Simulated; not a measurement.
# SiO2 (P3_221): O_i (6-fold void), q = 0, part 2 of 2

Wanted: the geometry of O_i (6-fold void) at charge 0 in SiO2 (P3_221), and the states that it brings. We take a cell of 72 host atoms with 1 O put in.

Plane-wave PAW DFT, PBEsol; relaxation and single points of a defect supercell.

So far: The starting structure; Geometry, PBEsol.

## 2. Geometry, PBEsol (continued)

Level of this step: plane-wave PAW DFT, PBEsol; relaxation of all atoms of a defect supercell; PAW set soft_1.

Step by step (22 of 26):

```csv
step,energy less that of the first step (eV),largest force component (eV/Å)
1,0.0000,4.0471
2,-1.8947,2.5159
3,-3.3664,1.0740
5,-4.5112,0.8525
6,-4.6357,0.3617
7,-4.7018,0.2517
8,-4.7787,0.2902
9,-4.8050,0.1911
11,-4.8358,0.1339
12,-4.8484,0.2796
13,-4.9199,0.4440
14,-5.0475,0.3983
15,-5.1727,0.3915
16,-5.2972,1.8795
18,-5.5156,1.0752
19,-5.7438,1.3746
20,-5.7372,1.6530
21,-5.9069,1.0634
22,-6.0163,0.5099
24,-6.0756,0.1289
25,-6.0769,0.0397
26,-6.0771,0.0110
```

Relaxation step 20 was tried and not accepted.

The atoms that moved most (Å, from the sites as typed, ahead of the random displacement, the mean shift of all atoms taken out):

```csv
atom,dx,dy,dz,length
O73,-0.911,0.747,1.052,1.579
O17,0.222,0.563,0.558,0.823
O49,0.304,-0.199,0.379,0.525
O7,-0.201,-0.075,-0.235,0.318
Si46,0.186,0.017,0.229,0.296
O50,0.206,0.137,0.147,0.288
Si11,-0.132,-0.089,-0.224,0.275
Si66,0.146,0.010,0.134,0.199
```

The largest force component ends at 0.0110 eV/Å, within the tolerance of 0.02 eV/Å. The energy fell by 6.08 eV, counted from the randomly displaced start.

Neighbours of O73 at the end:

```csv
atom,distance (Å)
O17,1.468
Si11,1.653
Si46,2.340
O7,2.458
O5,2.660
O15,2.736
O51,2.836
O40,2.883
O23,2.938
```

Among the bonds that opened: O17–Si11 1.62 to 2.48 Å.

Among the atoms that came to bonding distance: Si11–O73 1.65 Å (from 2.74); O17–O73 1.47 Å (from 2.19).

## 3. Single point

Defect states can disperse in a cell of this size, so the energy is taken again at a 2×2×2 shifted mesh, on the relaxed structure. This run also reports how far each state near the gap is spread.

The sampling is now a 2×2×2 shifted mesh.

q0.point/input.yaml reads:

```yaml
crystal:
  checkpoint: "../q0.relax.run"
  host: checkpoint
basis:
  ecutwfc: 420
  xc_grid: 2
hamiltonian:
  xc: pbesol
  pseudopotentials: { kind: paw, paw: { folder: soft_1 }, xc_functional: pbe }
kpoints:
  mp_grid: { grid: [2, 2, 2], shift: [0.5, 0.5, 0.5] }
scf:
  occupations: { method: fermi_dirac, width: 0.01 }
  max_iter: 100
output:
  forces: true
  eigenvalues: true
  charged_corrections:
    epsilon: [2.49, 2.49, 2.52]
    static_epsilon: [4.63, 4.63, 4.85]
    defect_position: [0.462931, 0.173328, 0.405135]
  eigenstates: { localisation: true }
  populations: true
  band_densities: [{ bands: [v1, v1] }, { bands: [c1, c1] }]
  write_density: true
  write_potential: true
  volumetric_format: npy
checkpoint:
  read: "../q0.relax.run"
  write: "../q0.point.run"
  compress: false
  write_wavefunctions: false
  write_every: 100000
```

Started as:

```bash
$ dft run input.yaml --threads 4 --pin off --max-ram 7536MiB --backend cpu --events-out ev --progress --plain --runs-dir out
```

Numbers of over 12 decimals in the logs are rounded to 6 here.

What it wrote:

```text
[...]
crystal.checkpoint: the structure is that of <dir>, a `relax` run, at its step 26: its result, under pbesol at a charge of 0 e; 73 atoms read, 0 with a starting moment; crystal.structure_sha256 for this input is
[...]
Crystal: 73 atoms, lattice volume = 923.038 Å³
Basis set: ecut = 420 eV, 18049 PW (Γ), exchange–correlation on 144×144×150 points (8 copies of the dense FFT grid, shifted against one another)
Bands: 268, of which v1, the nominal top of the filled ones, is band 195 counted from 1 (194 counted from 0)
Symmetry: 1 space group operations
[...]
k-points: 4 of 8 (time reversal used)
[...]
Stability of the state it starts from, as read at its close in the unpolarized treatment: not read negative (Ritz values of 1 − χ₀K, real part plus size of imaginary part, from 1.1 to 1.4, by its mixing steps under no symmetry)
[...]
iter 1 solved again at ethr=3.93e-7 eV; its pass at ethr=3.10e-3 eV (dr2=1.53e-3 eV) is discarded
[...]
SCF iter   4: F=-42475.333047 eV  HF=-42475.333047 eV  |F-HF|=1.75e-8  |Δ(HF+E_count)|=   1.65e-7  Δρ=2.54e-6  dr2=5.58e-8  ethr=2.56e-11  ⟨swp⟩=10.2  Hψ=8434  notcnv=0
SCF 1 converged in 4 iterations: F = -42475.333047 eV  dr2 = 5.58e-8
[...]
SCF converged after 4 iterations
Free energy (F): -42475.333047 eV
[...]
Internal energy: -42475.333047 eV  (E = F + TS)
E sigma→0 (E₀):  -42475.333047 eV
Fermi energy:    5.558346 eV
[...]
--- Forces (eV/Å), atoms counted from 1 ---
  atom   1  Si    -0.00218861    -0.00071439     0.00433403
  atom   2  Si    -0.00096060    -0.00051065    -0.00101695
  atom   3  Si     0.00500297    -0.01308303    -0.00377018
  [... 3 atoms left out ...]
  atom   7  O     -0.00479871     0.00520247     0.00655763
  [... 1 atom left out ...]
  atom   9  O      0.00690971     0.00051144     0.00161452
  [... 1 atom left out ...]
  atom  11  Si    -0.01148958     0.00168317     0.00238367
  [... 11 atoms left out ...]
  atom  23  O     -0.00218606     0.00322866    -0.00293471
  [... 13 atoms left out ...]
  atom  37  Si    -0.00210815     0.00013898     0.00430841
  [... 2 atoms left out ...]
  atom  40  O     -0.00626954     0.00427675    -0.00008928
  [... 2 atoms left out ...]
  atom  43  O     -0.00128291    -0.00171470     0.00188132
  [... 7 atoms left out ...]
  atom  51  O      0.00658367    -0.00131640    -0.00651133
  [... 21 atoms left out ...]
  atom  73  O      0.00898928    -0.00329655    -0.00096637
  max |Σ_I F_I| component: 1.93e-4 eV/Å
--- Band table (eV) ---
[...]
[... further k-points left out ...]
--- Löwdin populations: 73 sites ---
  site symbol       q [e]
     0     Si      2.2988
     1     Si      2.2965
     2     Si      2.2997
  [... 3 atoms left out ...]
     6      O      6.7311
  [... 1 atom left out ...]
     8      O      6.7391
  [... 1 atom left out ...]
    10     Si      2.2936
  [... 11 atoms left out ...]
    22      O      6.7357
  [... 13 atoms left out ...]
    36     Si      2.2968
  [... 2 atoms left out ...]
    39      O      6.7383
  [... 2 atoms left out ...]
    42      O      6.7398
  [... 7 atoms left out ...]
    50      O      6.7351
  [... 21 atoms left out ...]
    72      O      6.3872
  spilling = 0.013726 (of n_electrons = 390.000000)
--- Band densities, each state counted as filled ---
  window                                       electrons  max residual (eV)  cut levels
  bands: [v1, v1]                               2.000000             3.5e-9           0
  bands: [c1, c1]                               2.000000             7.2e-5           0
```

Run time: 80 s. Hardware: 4 threads of Arm Neoverse V1, shared host; peak memory 4.3 GiB; 5.3 min of CPU time.

Under PBEsol at a 2×2×2 shifted mesh the largest force component on this structure is 0.01 eV/Å.

States next to the filling edge at the first k-point, on the run's own zero (eigenstates.tsv). The participation number counts the atoms that a state is spread over, of 73; bands count from 0.

```csv
spin,band,energy (eV),occupation,participation,largest share on,share
both,189,2.223,2.00,28.7,O8,0.08
both,190,2.247,2.00,35.2,O35,0.06
both,191,2.258,2.00,39.4,O50,0.06
both,192,2.304,2.00,29.1,O59,0.09
both,193,2.382,2.00,8.5,O17,0.25
both,194,3.144,2.00,2.9,O17,0.43
both,195,7.967,0.00,3.0,O17,0.42
both,196,8.912,0.00,68.5,O17,0.02
both,197,9.554,0.00,52.7,O58,0.03
both,198,9.635,0.00,52.9,O31,0.04
both,199,9.779,0.00,67.4,O62,0.02
```

Under PBEsol at the first k-point of a 2×2×2 shifted mesh, the highest filled state is spread over 3 of 73 atoms, and the lowest empty one, 4.82 eV above it, is spread over 3 of 73 atoms.

Valence electrons by atom (Löwdin), nearest atoms first, with the excess over far atoms of the same element, which can also hold differences between inequivalent host sites (the log counts sites from 0):

```csv
atom,distance from the centre (Å),electrons,excess
O73,1.57,6.387,-0.353
O23,2.19,6.736,-0.005
O40,2.21,6.738,-0.002
O9,2.24,6.739,-0.001
Si3,2.27,2.300,0.003
O7,2.60,6.731,-0.009
O43,2.65,6.740,-0.001
Si37,2.70,2.297,0.000
```

Smooth density of the highest filled band in the bc plane at fractional x = 0.463, through the centre, with atoms of O and Si within 0.45 Å of it.

Values in units of 1e-1 Å⁻³, 13 rows by 16 columns, each cell a mean:
```
0.0 0.0 0.0 0.0 0.0 0.0 0.0 0.0 0.0 0.0 0.0 0.0 0.0 0.0 0.0 0.0
0.0 0.0 0.0 0.0 0.0 0.0 0.0 0.0 0.0 0.0 0.0 0.0 0.0 0.0 0.0 0.0
0.0 0.0 0.0 0.0 0.0 0.0 0.0 0.0 0.0 0.0 0.0 0.0 0.0 0.0 0.0 0.0
0.0 0.0 0.0 0.0 0.3 0.4 0.1 0.0 0.0 0.0 0.0 0.0 0.0 0.0 0.0 0.0
0.0 0.0 0.0 0.1 1.3 7.4 1.2 0.0 0.0 0.0 0.0 0.0 0.0 0.0 0.0 0.0
0.0 0.0 0.0 0.1 0.1 1.2 0.5 0.0 0.0 0.0 0.0 0.0 0.0 0.0 0.0 0.0
0.0 0.0 0.0 0.1 4.0 3.1 0.2 0.0 0.0 0.0 0.0 0.0 0.0 0.0 0.0 0.0
0.0 0.0 0.0 0.1 0.9 0.8 0.1 0.0 0.0 0.0 0.0 0.0 0.0 0.0 0.0 0.0
0.0 0.0 0.0 0.0 0.0 0.0 0.0 0.0 0.0 0.0 0.0 0.0 0.0 0.0 0.0 0.0
0.0 0.0 0.0 0.0 0.0 0.0 0.0 0.0 0.0 0.0 0.0 0.0 0.0 0.0 0.0 0.0
0.0 0.0 0.0 0.0 0.0 0.0 0.0 0.0 0.0 0.0 0.0 0.0 0.0 0.0 0.0 0.0
0.0 0.0 0.0 0.0 0.0 0.0 0.0 0.0 0.0 0.0 0.0 0.0 0.0 0.0 0.0 0.0
0.0 0.0 0.0 0.0 0.0 0.0 0.0 0.0 0.0 0.0 0.0 0.0 0.0 0.0 0.0 0.0
```
Columns run along b (9.9 Å), rows up along c (10.9 Å). Atoms in or near the plane, at fractional coordinates: O at (0.29, 0.05), O at (0.36, 0.61), O at (0.79, 0.06), O at (0.80, 0.55), Si at (0.23, 0.16), Si at (0.74, 0.16), Si at (0.74, 0.66), O at (0.26, 0.50).

Smooth density of the lowest empty band in the bc plane at fractional x = 0.463, through the centre, with atoms of O and Si within 0.45 Å of it.

Values in units of 1e-1 Å⁻³, 13 rows by 16 columns, each cell a mean:
```
0.0 0.0 0.0 0.0 0.0 0.0 0.0 0.0 0.0 0.0 0.0 0.0 0.0 0.0 0.0 0.0
0.0 0.0 0.0 0.0 0.0 0.0 0.0 0.0 0.0 0.0 0.0 0.0 0.0 0.0 0.0 0.0
0.0 0.0 0.0 0.0 0.0 0.0 0.0 0.0 0.0 0.0 0.0 0.0 0.0 0.0 0.0 0.0
0.0 0.0 0.0 0.0 0.1 0.4 0.4 0.1 0.0 0.0 0.0 0.0 0.0 0.0 0.0 0.0
0.0 0.0 0.0 0.1 0.6 3.3 1.4 0.1 0.0 0.0 0.0 0.0 0.0 0.0 0.0 0.0
0.0 0.0 0.0 0.1 1.9 9.8 2.1 0.0 0.0 0.0 0.0 0.0 0.0 0.0 0.0 0.0
0.0 0.0 0.0 0.1 3.0 2.0 0.1 0.0 0.0 0.0 0.0 0.0 0.0 0.0 0.0 0.0
0.0 0.0 0.1 0.2 0.2 0.0 0.0 0.0 0.0 0.0 0.0 0.0 0.0 0.0 0.0 0.0
0.0 0.0 0.0 0.0 0.0 0.0 0.0 0.0 0.0 0.0 0.0 0.0 0.0 0.0 0.0 0.0
0.0 0.0 0.0 0.0 0.0 0.0 0.0 0.0 0.0 0.0 0.0 0.0 0.0 0.0 0.0 0.0
0.0 0.0 0.0 0.0 0.0 0.0 0.0 0.0 0.0 0.0 0.0 0.0 0.0 0.0 0.0 0.0
0.0 0.0 0.0 0.0 0.0 0.0 0.0 0.0 0.0 0.0 0.0 0.0 0.0 0.0 0.0 0.0
0.0 0.0 0.0 0.0 0.0 0.0 0.0 0.0 0.0 0.0 0.0 0.0 0.0 0.0 0.0 0.0
```
Columns run along b (9.9 Å), rows up along c (10.9 Å). Atoms in or near the plane, at fractional coordinates: O at (0.29, 0.05), O at (0.36, 0.61), O at (0.79, 0.06), O at (0.80, 0.55), Si at (0.23, 0.16), Si at (0.74, 0.16), Si at (0.74, 0.66), O at (0.26, 0.50).

Electrostatic potential energy in the bc plane at fractional x = 0.463, through the centre, with atoms of O and Si within 0.45 Å of it. With pseudopotentials it is smooth inside the atoms' cores, unlike the true potential.

Values in eV, 13 rows by 16 columns, each cell a mean:
```
 11  10  10  10   9   9   9  10  11  10  10  10   9   9  10  10
 10  10   9   9  10  10  10  10  10  10   9   9  10  10  10  10
 10   9   6   4   6   9  10  10  10   9   8   7   8   9  10  10
 10   5 -10 -24 -10   6   9  11  10   7  -4 -18 -11   4  10  10
 10   6  -8 -22 -13 -22 -10  10  10   7 -12 -28 -24   0   9  10
 10   9   7   4  -9 -23  -8  10  10   9   4  -3 -20 -25   5  10
 11  11  10   5 -22  -9   8  10  11  10   9   9   3  -2   8  10
 11  10  10  10   8   9  10  10  11  10  10  10  10  10  10  10
 10  10   9   9  10  10  10  11  10  10   9   9   9  10  10  10
 10   8   4  -1   3   8  10  11  10   8   4  -1   2   7  10  11
 10   5 -16 -28 -19   4  10  11  10   6 -14 -27 -22   3   9  10
 10   7  -8 -20 -21  -9   9  10  10   7  -6 -19 -21 -11   8  10
 10   9   8   5 -16 -19   7  10  10  10   8   6 -13 -19   6  10
```
Columns run along b (9.9 Å; values clipped at the 3rd and 97th percentile), rows up along c (10.9 Å). Atoms in or near the plane, at fractional coordinates: O at (0.29, 0.05), O at (0.36, 0.61), O at (0.79, 0.06), O at (0.80, 0.55), Si at (0.23, 0.16), Si at (0.74, 0.16), Si at (0.74, 0.66), O at (0.26, 0.50).

## 4. What came out

| Property | Result |
| --- | --- |
| charge | 0 |
| total moment | none, the run has no spin polarisation |
| energy gained in the first finished relaxation of this state as set up | 6.08 eV, from the start as set up |
| largest displacement from the places given at the start | 1.58 Å |
| neighbours of O73 | O 1.47, Si 1.65, Si 2.34, O 2.46, O 2.66, O 2.74 Å |
| highest filled state at the first k-point | spread over 3 of 73 atoms |
| lowest empty state at the first k-point | 4.82 eV above it, spread over 3 of 73 atoms |

At charge 0 the cell relaxes by 6.08 eV from its start (a figure that depends in part on that start) in its first finished relaxation; after the last one (PBEsol) atoms stand up to 1.58 Å from the places given at the start; at the first k-point the highest filled state is spread over 3 of 73 atoms and the lowest empty one lies 4.82 eV above it. The energy fell by 6.077 eV from the randomly displaced start; against the sites as typed, O73 ends farthest off, by 1.58 Å, once the mean shift is taken out. O73 ends 1.57 Å from where it was put, so the defect's name tells the start alone. Keep in mind: PBEsol makes the gap too small and tends to spread out bound carriers.

[Logs are printed without paths, hosts, clocks, repeated set-up lines and the standing remarks that a program may print on its own settings, such as how far it seeks lower states.]

[Hosts, paths, dates, database ids (printed as entryN), source tags and the programs' standing remarks are cut or masked in the printed files.]

[A defect's name tells the site on which it was built; relaxed atoms can leave that site.]

[For some hosts the program warned that the k-mesh of the response run may be too coarse for force constants and the static dielectric constant; such warnings are not shown here.]
